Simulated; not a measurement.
# Quasiparticle gap of WSe2 (2H monolayer)

How far does one-shot GW move the PBE gap of WSe2 (2H monolayer)?

Method: PBE, then G0W0 on it, plane waves, PAW.

**Experimental background.**

- Gap 2.56 eV: quasiparticle indirect gap, valence K to conduction Q, from tunnelling; electron tunnelling spectroscopy; 4 K; monolayer (encapsulated by h-BN and graphene) (“Spectroscopic studies of atomic defects and bandgap renormalization in semiconducting monolayer transition metal dichalcogenides”, 2019, arxiv:1910.14206).

- Gap 1.873 eV: quasiparticle (free-carrier) gap at K, from extrapolated ns exciton series; magneto-photoluminescence; 4.2 K; monolayer (“Energy spectrum of two-dimensional excitons in a non-uniform dielectric medium”, 2019, arxiv:1902.03962).

- Gap 2.02 eV: quasiparticle band gap from STS, pristine region; scanning tunnelling spectroscopy; 77 K; monolayer (CVD-grown single layer on graphite, degassed at about 300 C in vacuum, slightly p-type) on graphite (“Point Defects and Localized Excitons in 2D WSe2”, 2018, arxiv:1811.00221).

- Gap 1.7 eV: optical gap, neutral exciton X emission from PL; photoluminescence, 532 nm excitation; 180 K; monolayer (exfoliated monolayer, isolated on SiO2 and on 50-layer phosphorene) on SiO2/Si (“Probing interlayer shear thermal deformation in atomically-thin van der Waals layered materials”, 2022, pmc:9271035).

- Gap 1.59 eV: optical gap, direct exciton emission at K from PL; photoluminescence, 532 nm; 300 K; monolayer (“Observation of interlayer phonon modes in van der Waals heterostructures”, 2014, arxiv:1410.4224).

This is a selection; 29 further reports are not listed.

### Step 1. Starting point

The cell holds 3 atoms: 1 W and 2 Se. Its edges and angles: a = 3.320 Å, b = 3.320 Å, c = 33.900 Å, α = 90.0°, β = 90.0°, γ = 120.0°. Vacuum lies along c.

The start is a generated structure, not a measured one. At the settings of the band run the largest force is still 0.12 eV/Å. Spin-orbit coupling is left out unless a step names it. The default PAW set here is soft_1. Its files were made with PBE. The Coulomb interaction is cut off across the vacuum.

### Step 2. Relaxing the structure

Gaps follow bond lengths, so the structure is brought to rest first.

This step: DFT, PBE-D3(BJ), plane waves, PAW.

Contents of input.yaml:

```yaml
crystal:
  lattice:
    - [3.32, 0.0, 0.0]
    - [-1.66, 2.8752043406, 0.0]
    - [0.0, 0.0, 33.9]
  atoms:
    - { symbol: W, position: [0.3333333333, 0.6666666667, 0.5] }
    - { symbol: Se, position: [0.6666666667, 0.3333333333, 0.5492625369] }
    - { symbol: Se, position: [0.6666666667, 0.3333333333, 0.4507374631] }
  periodic: [true, true, false]
kpoints:
  mp_grid: { grid: [9, 9, 1] }
hamiltonian:
  xc: pbe
  dispersion: d3bj
  pseudopotentials: { kind: paw, paw: { folder: "./paw" } }
scf:
  occupations: { method: fermi_dirac, width: 0.02 }
relax:
  f_tol: 0.01
  max_steps: 100
  cell: {}
output:
  write_density: true
  write_potential: true
  elf: true
  volumetric_format: npy
```

On the command line:

```sh
dft run input.yaml --threads 3 --pin off --max-ram 92160MiB --backend cuda --events-out ev --progress --plain --runs-dir out --devices 1 --max-vram 13GiB
```

Numbers of over 12 decimals in the logs are rounded to 6 here.

What it wrote:

```text
GPUs: using 1 of 1 available (devices: 1).
Engine: dft, x86_64-unknown-linux-gnu
Pseudopotentials: kind: paw
Pseudopotential: W, paw, valence charge 14, recommended cutoff 420 eV (normal), <dir>
Pseudopotential: Se, paw, valence charge 16, recommended cutoff 420 eV (normal), <dir>
Functional definition: PBE
  parameter kappa = 0.804
  parameter beta = 0.066725
  exchange = pbe_x(kappa = kappa, mu = beta*pi^2/3)
  correlation = pbe_c(beta = beta)
device memory: the entry about to start is reckoned to put 2.0 GiB on a device that reports 70.0 GiB free (of which the cap on the GPU budget leaves the run 13.0 GiB)
GPU FFT provider: cuFFT
GPU libraries: cuBLAS 13.8.2, cuFFT 12.4.0, cuSOLVER 12.3.4
Crystal: 3 atoms, lattice volume = 323.598 Å³
Basis set: ecut = 420 eV, 6437 PW (Γ), exchange–correlation on 48×48×480 points (8 copies of the dense FFT grid, shifted against one another)
Bands: 28, of which v1, the nominal top of the filled ones, is band 23 counted from 1 (22 counted from 0)
Symmetry: 12 space group operations
Space group: P-6m2 (ITA 187), of the structure as read, at distance tolerance 6.9e-5 Å
k-points: 12 of 81 (time reversal used)
Non-local potential: W, projectors of the file, l = 0: 3, l = 1: 2, l = 2: 2, l = 3: 1
Non-local potential: Se, projectors of the file, l = 0: 2, l = 1: 2, l = 2: 3, l = 3: 1
PAW form: soft (Blöchl's): semilocal exchange-correlation on the pseudo side does not see the compensation charge
PAW one-centre angular grid: W, 590 points (default); XC on 64 Gauss nodes
PAW one-centre angular grid: Se, 590 points (default); XC on 64 Gauss nodes
Initial density: superposition of atomic densities (neutral atoms: chi_scale 0, normalization atom)
Initial wavefunctions: pseudopotential atomic-orbital guess
GPU buffer pool allocated for 138240 grid points (all kernels)
GPU transforms: local potential and band sums: pruned to the plane-wave sphere, on 24×24×225
Functional: x = pbe(κ = 0.804, μ = 0.219515), c = pbe(β = 0.066725)
iter 1 solved again at ethr=2.19e-3 eV; its pass at ethr=3.10e-3 eV (dr2=1.01e0 eV) is discarded
SCF iter   1: F=—  HF=-21327.050175 eV  |F-HF|=—  |Δ(HF+E_count)|=         —  Δρ=1.50e-2  dr2=1.01e0  ethr=2.19e-3  ⟨swp⟩=1.8  Hψ=2922  notcnv=0
preconditioner: auto → Resta (q_TF=auto, 1.971 Å⁻¹)  ε∞=2.0  [insulator: Δε(μ)=1.461 eV  Ē_g=8.969 eV  σ=0.020 eV  W_gap=1.00  n_scr=20 (ndim 8)  ℏωp=8.8 eV  f_vac=0.784  D(μ)=0.00/eV (n_scr^D=0)  ε∞_Penn≈2.0  vacuum switching on, ρ_ref=5.8e-3 e/Å³]
SCF iter   2: F=—  HF=-21326.793051 eV  |F-HF|=—  |Δ(HF+E_count)|=   2.57e-1  Δρ=7.36e-3  dr2=1.39e-1  ethr=2.19e-3  ⟨swp⟩=3.2  Hψ=1015  notcnv=0  defer=12
SCF iter   3: F=—  HF=-21326.787142 eV  |F-HF|=—  |Δ(HF+E_count)|=   5.91e-3  Δρ=3.71e-3  dr2=1.44e-1  ethr=3.02e-4  ⟨swp⟩=3.9  Hψ=722  notcnv=0  defer=12
SCF iter   4: F=—  HF=-21326.768144 eV  |F-HF|=—  |Δ(HF+E_count)|=   1.90e-2  Δρ=1.60e-3  dr2=1.32e-2  ethr=3.02e-4  ⟨swp⟩=2.7  Hψ=533  notcnv=0  defer=12
SCF iter   5: F=—  HF=-21326.767466 eV  |F-HF|=—  |Δ(HF+E_count)|=   6.78e-4  Δρ=4.36e-4  dr2=9.56e-4  ethr=2.86e-5  ⟨swp⟩=3.1  Hψ=590  notcnv=0  defer=12
SCF iter   6: F=—  HF=-21326.767598 eV  |F-HF|=—  |Δ(HF+E_count)|=   1.32e-4  Δρ=1.28e-4  dr2=2.88e-5  ethr=2.08e-6  ⟨swp⟩=2.9  Hψ=596  notcnv=0  defer=12
SCF iter   7: F=—  HF=-21326.767713 eV  |F-HF|=—  |Δ(HF+E_count)|=   1.15e-4  Δρ=3.14e-5  dr2=3.41e-6  ethr=6.27e-8  ⟨swp⟩=4.0  Hψ=710  notcnv=0  defer=12
SCF iter   8: F=—  HF=-21326.767712 eV  |F-HF|=—  |Δ(HF+E_count)|=   5.98e-7  Δρ=1.28e-5  dr2=3.88e-7  ethr=7.40e-9  ⟨swp⟩=3.8  Hψ=756  notcnv=0  defer=12
SCF iter   9: F=-21326.767712 eV  HF=-21326.767712 eV  |F-HF|=8.17e-9  |Δ(HF+E_count)|=   4.09e-8  Δρ=1.58e-6  dr2=5.27e-9  ethr=2.17e-10  ⟨swp⟩=15.0  Hψ=3368  notcnv=0
SCF 1 converged in 9 iterations: F = -21326.767712 eV  dr2 = 5.27e-9
  greatest PAW one-centre occupation: 1.000 electrons in one spin orbital (limit 2), on the Se atom at site 2 (counted from 0), in its partial waves of l = 2
relax step   1: F+E_penalty+E_count = -21326.76771247 eV  Δ(F+E_penalty+E_count) = +0.000e0 eV  max|allowed force component| = 3.257e-2 eV/Å  Δτ_max = 0.0000 Å  P = -1.430 N/m  Ω = 323.598 Å³  fix = [c, alpha, beta]  reactions: c -0.000 N/m  (9 SCF iters, dr2 threshold 1.00e-7 eV, accepted)
[...]
relax step   2: F+E_penalty+E_count = -21326.77375003 eV  Δ(F+E_penalty+E_count) = -6.038e-3 eV  max|allowed force component| = 1.735e-1 eV/Å  Δτ_max = 0.0308 Å  P = +0.367 N/m  Ω = 313.816 Å³  energy of the carried Pulay correction = +4.341e-4 eV  fix = [c, alpha, beta]  reactions: c +0.000 N/m  (7 SCF iters, dr2 threshold 3.00e-7 eV, accepted)
[...]
relax step   3: F+E_penalty+E_count = -21326.77667630 eV  Δ(F+E_penalty+E_count) = -2.926e-3 eV  max|allowed force component| = 1.134e-1 eV/Å  Δτ_max = 0.0215 Å  P = +0.374 N/m  Ω = 316.328 Å³  energy of the carried Pulay correction = +3.214e-4 eV  fix = [c, alpha, beta]  reactions: c +0.000 N/m  (6 SCF iters, dr2 threshold 3.00e-7 eV, accepted)
[...]
relax step   4: F+E_penalty+E_count = -21326.77745464 eV  Δ(F+E_penalty+E_count) = -7.783e-4 eV  max|allowed force component| = 9.277e-4 eV/Å  Δτ_max = 0.0055 Å  P = +0.021 N/m  Ω = 316.816 Å³  energy of the carried Pulay correction = +2.996e-4 eV  fix = [c, alpha, beta]  reactions: c +0.000 N/m  (5 SCF iters, dr2 threshold 3.00e-7 eV, accepted)
[...]
relax step   5: F+E_penalty+E_count = -21326.77716646 eV  Δ(F+E_penalty+E_count) = +2.882e-4 eV  max|allowed force component| = 1.158e-3 eV/Å  Δτ_max = 0.0000 Å  P = +0.020 N/m  Ω = 316.816 Å³  fix = [c, alpha, beta]  reactions: c +0.000 N/m  stress off target by 2.01e-2 N/m on what of the cell is left free  SCF on the basis re-selected at this cell (its energy is not comparable with the rows above)  (6 SCF iters)
basis re-selected at this cell: Δ(F+E_penalty+E_count) = +2.882e-4 eV, ΔP = -0.001 N/m vs the last step (what re-selecting the basis moved, of the pressure what is left beyond the Pulay correction that the steps carried, after the strain that the cell walked since its last selection, with what the two solves' SCF thresholds leave and, on support functions, any second-order correction that the steps lacked; it is no m [...]
WARN: The output density's exchange-correlation potential varies sharply where the density is thin. Do not read a vacuum level from v_tot or v_xc, or from such a field of the output density. On a cell that repeats whose density bears no net charge and no dipole along the vacuum's axis use v_es (v_loc + v_h of the components); under efield.dipole_correction with no amplitude use v_es + v_field, which holds any externa [...]
SCF converged after 6 iterations
Free energy (F): -21326.777166 eV
Harris-Foulkes:  -21326.777166 eV  (|F-HF|=1.02e-10)
Internal energy: -21326.777166 eV  (E = F + TS)
E sigma→0 (E₀):  -21326.777166 eV
Fermi energy:    -4.222283 eV
--- Per-component energies (eV) ---
  E_band       = -1655.632208
  E_kinetic    = 644.211005
  E_local      = -144265.196477  (includes V_loc(G=0)·N_el)
  E_nonlocal   = -733.820566
  E_hartree    = 71824.964123
  E_xc         = -438.533200
  E_vxc        = -413.023975  (∫ρ·V_xc dr)
  E_paw        = -12837.528108  (= ΣΔE_a)
  E_vpaw       = -537.729499  (= ΣTr[D̂ρ^β])
  E_aug_tail   = -0.000615  (compensation charges beyond the density's cutoff)
  E_ewald      = 64480.138424
  E_disp       = -1.011753  (pairwise vdW)
  E_smearing   = -0.000000  (= −TS)
  E_closure    = -0.000000  (closes the sum)
  Σ components = -21326.777166   (vs F -21326.777166, Δ=0.00e0)
--- Forces (eV/Å), atoms counted from 1 ---
  atom   1  W      0.00000000    -0.00000000     0.00000000
  atom   2  Se     0.00000000     0.00000000     0.00115757
  atom   3  Se    -0.00000000     0.00000000    -0.00115757
  max |Σ_I F_I| component: 5.32e-17 eV/Å
--- 2D stress c σ (N/m, compression-positive) ---
        0.020065       0.000000       0.000000
        0.000000       0.020065       0.000000
        0.000000       0.000000       0.000000
  P = ½ c Tr σ = 0.0201 N/m
--- Band table (eV; the first three rows and the last of 12) ---
  k-point 0: bands = [... 19 lower, -7.3215, -6.2228, -6.2228, -5.4843, -2.0637, -2.0637, -1.9124, -1.9124, ... 1 higher]
  k-point 1: bands = [... 19 lower, -7.1741, -6.5255, -6.2386, -5.5372, -2.6021, -2.4145, -2.1411, -1.7614, ... 1 higher]
  k-point 2: bands = [... 19 lower, -7.1353, -6.7152, -6.6419, -5.8977, -3.1509, -2.5528, -2.3832, -1.2079, ... 1 higher]
  k-point 11: bands = [... 19 lower, -8.8011, -8.3904, -7.4617, -5.0559, -3.3812, -2.2804, -1.5280, -0.0528, ... 1 higher]
--- Relaxed structure (4 steps of the walk, 4 accepted, 1 SCFs on fresh bases) ---
  F+E_penalty+E_count = -21326.77716646 eV   max|allowed force component| = 1.158e-3 eV/Å   (the final SCF, on the basis selected at the relaxed cell)
  cell:  # Å, volume = 316.8158 Å³
    - [3.285022, 0, 0]
    - [-1.642511, 2.844912, 0]
    - [0, 0, 33.9]
  atoms:
    - { symbol: W, position: [0.333333, 0.666667, 0.500000] }
    - { symbol: Se, position: [0.666667, 0.333333, 0.549698] }
    - { symbol: Se, position: [0.666667, 0.333333, 0.450302] }
```

Wall time 21 s (1 × NVIDIA H100 80GB HBM3 (shared by 6 runs) with 3 threads of AMD EPYC 7R13 (Zen 3), shared host); peak memory 1 GiB; 6.9 s of CPU time.

Relaxation path:

```tsv
step	energy less that of the first step (eV)	largest force component (eV/Å)	volume (Å³)
1	0.0000	0.0326	323.60
2	-0.0060	0.1735	313.82
3	-0.0090	0.1134	316.33
4	-0.0097	0.0009	316.82
5*	-0.0095	0.0012	316.82
```

Relaxation steps marked * repeat the geometry before them on a plane-wave basis chosen anew for their cell, so energy and pressure can jump there.

Forces are held to the 12 operations that the run works with; a distortion that breaks them can't arise in this run.

```tsv
cell as run	before	after	change
a (Å)	3.320	3.285	-1.1 %
b (Å)	3.320	3.285	-1.1 %
```

The atoms that moved most (Å, along periodic axes as changes of fractional coordinates times the final cell, across vacuum about the mean position):

```tsv
atom	dx	dy	dz	length
Se2	0.000	0.000	0.015	0.015
Se3	0.000	0.000	-0.015	0.015
```

Final coordinates:

```cif
data_structure
_symmetry_space_group_name_H-M 'P 1'
_symmetry_Int_Tables_number 1
_cell_length_a 3.2850
_cell_length_b 3.2850
_cell_length_c 33.9000
_cell_angle_alpha 90.000
_cell_angle_beta 90.000
_cell_angle_gamma 120.000
_cell_volume 316.82
loop_
_atom_site_label
_atom_site_type_symbol
_atom_site_fract_x
_atom_site_fract_y
_atom_site_fract_z
_atom_site_occupancy
W1 W 0.33333 0.66667 0.50000 1
Se2 Se 0.66667 0.33333 0.54970 1
Se3 Se 0.66667 0.33333 0.45030 1
```

### Step 3. The PBE band structure

The cheap functional maps the bands first; the places of the edges decide which points the dearer methods must see.

This step: DFT, PBE, plane waves, PAW.

The cell differs from the one that the last finished run ended in (c 33.900 → 29.900 Å).

Contents of input.yaml:

```yaml
crystal:
  lattice:
    - [3.2850216984, 0.0, 0.0]
    - [-1.6425108492, 2.8449122428, 0.0]
    - [0.0, 0.0, 29.9]
  atoms:
    - { symbol: W, position: [0.3333333333, 0.6666666667, 0.5] }
    - { symbol: Se, position: [0.6666666667, 0.3333333333, 0.5563468722] }
    - { symbol: Se, position: [0.6666666667, 0.3333333333, 0.4436531278] }
  periodic: [true, true, false]
kpoints:
  mp_grid: { grid: [6, 6, 1] }
  band_path:
    path:
      - [0, 0, 0]
      - [0.5, 0, 0]
      - [0.3333333333333, 0.3333333333333, 0]
      - [0, 0, 0]
    npoints: 10
hamiltonian:
  xc: pbe
  pseudopotentials: { kind: paw, paw: { folder: "./paw" } }
scf:
  occupations: { method: fermi_dirac, width: 0.02 }
  n_extra_bands: 5
output:
  eigenvalues: true
  forces: true
  stress: true
  write_density: true
  write_potential: true
  elf: true
  volumetric_format: npy
```

What it wrote:

```text
[...]
GPUs: using 1 of 1 available (devices: 1).
[...]
GPU FFT provider: cuFFT
GPU libraries: cuBLAS 13.8.2, cuFFT 12.4.0, cuSOLVER 12.3.4
Crystal: 3 atoms, lattice volume = 279.433 Å³
Basis set: ecut = 420 eV, 5559 PW (Γ), exchange–correlation on 48×48×400 points (8 copies of the dense FFT grid, shifted against one another)
Bands: 28, of which v1, the nominal top of the filled ones, is band 23 counted from 1 (22 counted from 0)
Symmetry: 12 space group operations
[...]
k-points: 7 of 36 (time reversal used)
[...]
GPU buffer pool allocated for 115200 grid points (all kernels)
[...]
SCF iter   8: F=-21325.762971 eV  HF=-21325.762971 eV  |F-HF|=2.53e-8  |Δ(HF+E_count)|=   2.25e-7  Δρ=4.92e-6  dr2=6.84e-8  ethr=2.17e-10  ⟨swp⟩=26.4  Hψ=2474  notcnv=0
SCF 1 converged in 8 iterations: F = -21325.762971 eV  dr2 = 6.84e-8
[...]
NSCF: frozen V_eff on 31 k-points, pencils in batches of 32, up to order 124
WARN: The input density's exchange-correlation potential varies sharply where the density is thin. Do not read a vacuum level from v_tot or v_xc, or from such a field of the output density. On a cell that repeats whose density bears no net charge and no dipole along the vacuum's axis use v_es (v_loc + v_h of the components); under efield.dipole_correction with no amplitude use v_es + v_field, which holds any external [...]
SCF converged after 8 iterations
Free energy (F): -21325.762971 eV
[...]
Internal energy: -21325.762971 eV  (E = F + TS)
E sigma→0 (E₀):  -21325.762971 eV
Fermi energy:    -4.239574 eV
[...]
--- Forces (eV/Å), atoms counted from 1 ---
  atom   1  W      0.00000000     0.00000000     0.00000000
  atom   2  Se    -0.00000000    -0.00000000     0.11552520
  atom   3  Se    -0.00000000    -0.00000000    -0.11552520
  max |Σ_I F_I| component: 3.93e-17 eV/Å
--- 2D stress c σ (N/m, compression-positive) ---
        1.824496       0.000000       0.000000
        0.000000       1.824496       0.000000
        0.000000       0.000000       0.000000
  P = ½ c Tr σ = 1.8245 N/m
--- Band table (eV; the first three rows and the last of 7) ---
  k-point 0: bands = [... 19 lower, -7.3205, -6.2215, -6.2215, -5.4832, -2.0622, -2.0622, -1.9105, -1.9105, ... 1 higher]
  k-point 1: bands = [... 19 lower, -6.9659, -6.8195, -6.3931, -5.6633, -2.9760, -2.5010, -2.3518, -1.4801, ... 1 higher]
  k-point 2: bands = [... 19 lower, -7.6756, -7.0684, -6.3146, -6.2190, -2.9264, -2.7262, -1.8160, -0.8175, ... 1 higher]
  k-point 6: bands = [... 19 lower, -8.7996, -8.3892, -7.4604, -5.0532, -3.3797, -2.2789, -1.5254, -0.0513, ... 1 higher]
```

Run time: 20 s. Hardware: 1 × NVIDIA H100 80GB HBM3 (shared by 6 runs) with 3 threads; peak memory 0.99 GiB; 5 s of CPU time.

Numbers from this step:

- filled bands: 23
- gap: 1.651 eV
- valence top at: K
- conduction bottom at: k = (0.167, 0.167, 0.000)
- least direct gap: 1.674 eV
- cell height: 29.90 Å
- thickness between outer atoms: 3.370 Å
- ionisation potential (top face): 5.053 eV
- electron affinity (top face): 3.402 eV

The gap is indirect, with the least direct gap 0.02 eV higher.

The electronic bands at the labelled points (eV, zero at the top of the highest nominally filled band):

```tsv
point	band 20	band 21	band 22	band 23	band 24	band 25	band 26	band 27
Γ	-2.27	-1.17	-1.17	-0.43	2.99	2.99	3.14	3.14
halfway	-2.23	-1.71	-1.53	-0.98	1.90	2.43	2.79	3.97
M	-2.96	-2.22	-1.02	-0.87	2.48	2.80	3.72	4.41
halfway	-3.28	-2.71	-2.22	-0.37	2.24	3.08	3.32	4.37
K	-3.75	-3.34	-2.41	0.00	1.67	2.77	3.53	5.00
halfway	-3.19	-1.99	-1.34	-0.80	1.65	2.48	2.60	4.22
Γ	-2.27	-1.17	-1.17	-0.43	2.99	2.99	3.14	3.14
```

ELF in the ca plane at fractional y = 0.333, with atoms of Se within 0.2 Å of it. It is the smooth field of the valence electrons, not physical close to the nuclei.

Ten even steps from '0' (0.00) to '9' (0.89), each cell a mean:
```
00000000000000147888887422478888874200000000
00000000000001479997567522576579997410000000
00000000000002579994136522563149998520000000
00000000000002479995257522575259997420000000
00000000000001358998777522577789985310000000
00000000000000024677776322357777642100000000
00000000000000000123442233224432100000000000
00000000000000000011221133212211000000000000
00000000000000012456664222246665421000000000
```
Columns run along c (16.0 Å, from fractional 0.20 to 0.74 of the cell), rows up along a (3.3 Å). Atoms in or near the plane, at fractional coordinates: Se at (0.56, 0.67), Se at (0.44, 0.67).

Valence density in the ca plane at fractional y = 0.333, with atoms of Se within 0.2 Å of it. It is the smooth field of the valence electrons, not physical close to the nuclei.

Ten steps, logarithmic in the rise over the least value, from '0' (0 e/Å³) to '9' (41 e/Å³), each cell a mean:
```
00000000000000000012221111112221000000000000
00000000000000000125642111124652100000000000
00000000000000000138972100127983100000000000
00000000000000000137862111125873100000000000
00000000000000000123432111123432100000000000
00000000000000000011111111111111000000000000
00000000000000000000011122111000000000000000
00000000000000000000001122110000000000000000
00000000000000000001111111111110000000000000
```
Columns run along c (16.0 Å, from fractional 0.20 to 0.74 of the cell), rows up along a (3.3 Å). Atoms in or near the plane, at fractional coordinates: Se at (0.56, 0.67), Se at (0.44, 0.67).

[end of part 1 of 2]

[Paths, hosts, dates, memory and timing lines, banners, echoed tables and standing remarks are left out of the program output.]

[Logs are printed without paths, hosts, clocks, repeated set-up lines and the standing remarks that a program may print on its own settings, such as how far it seeks lower states.]

[Runs of the session that timed out or met a known fault of the program may be left out.]

[Cells called generated may have been cut or substituted from an entry of the Crystallography Open Database or the Materials Project.]

[Hosts, paths, dates, database ids (printed as entryN), source tags and the programs' standing remarks are cut or masked in the printed files.]
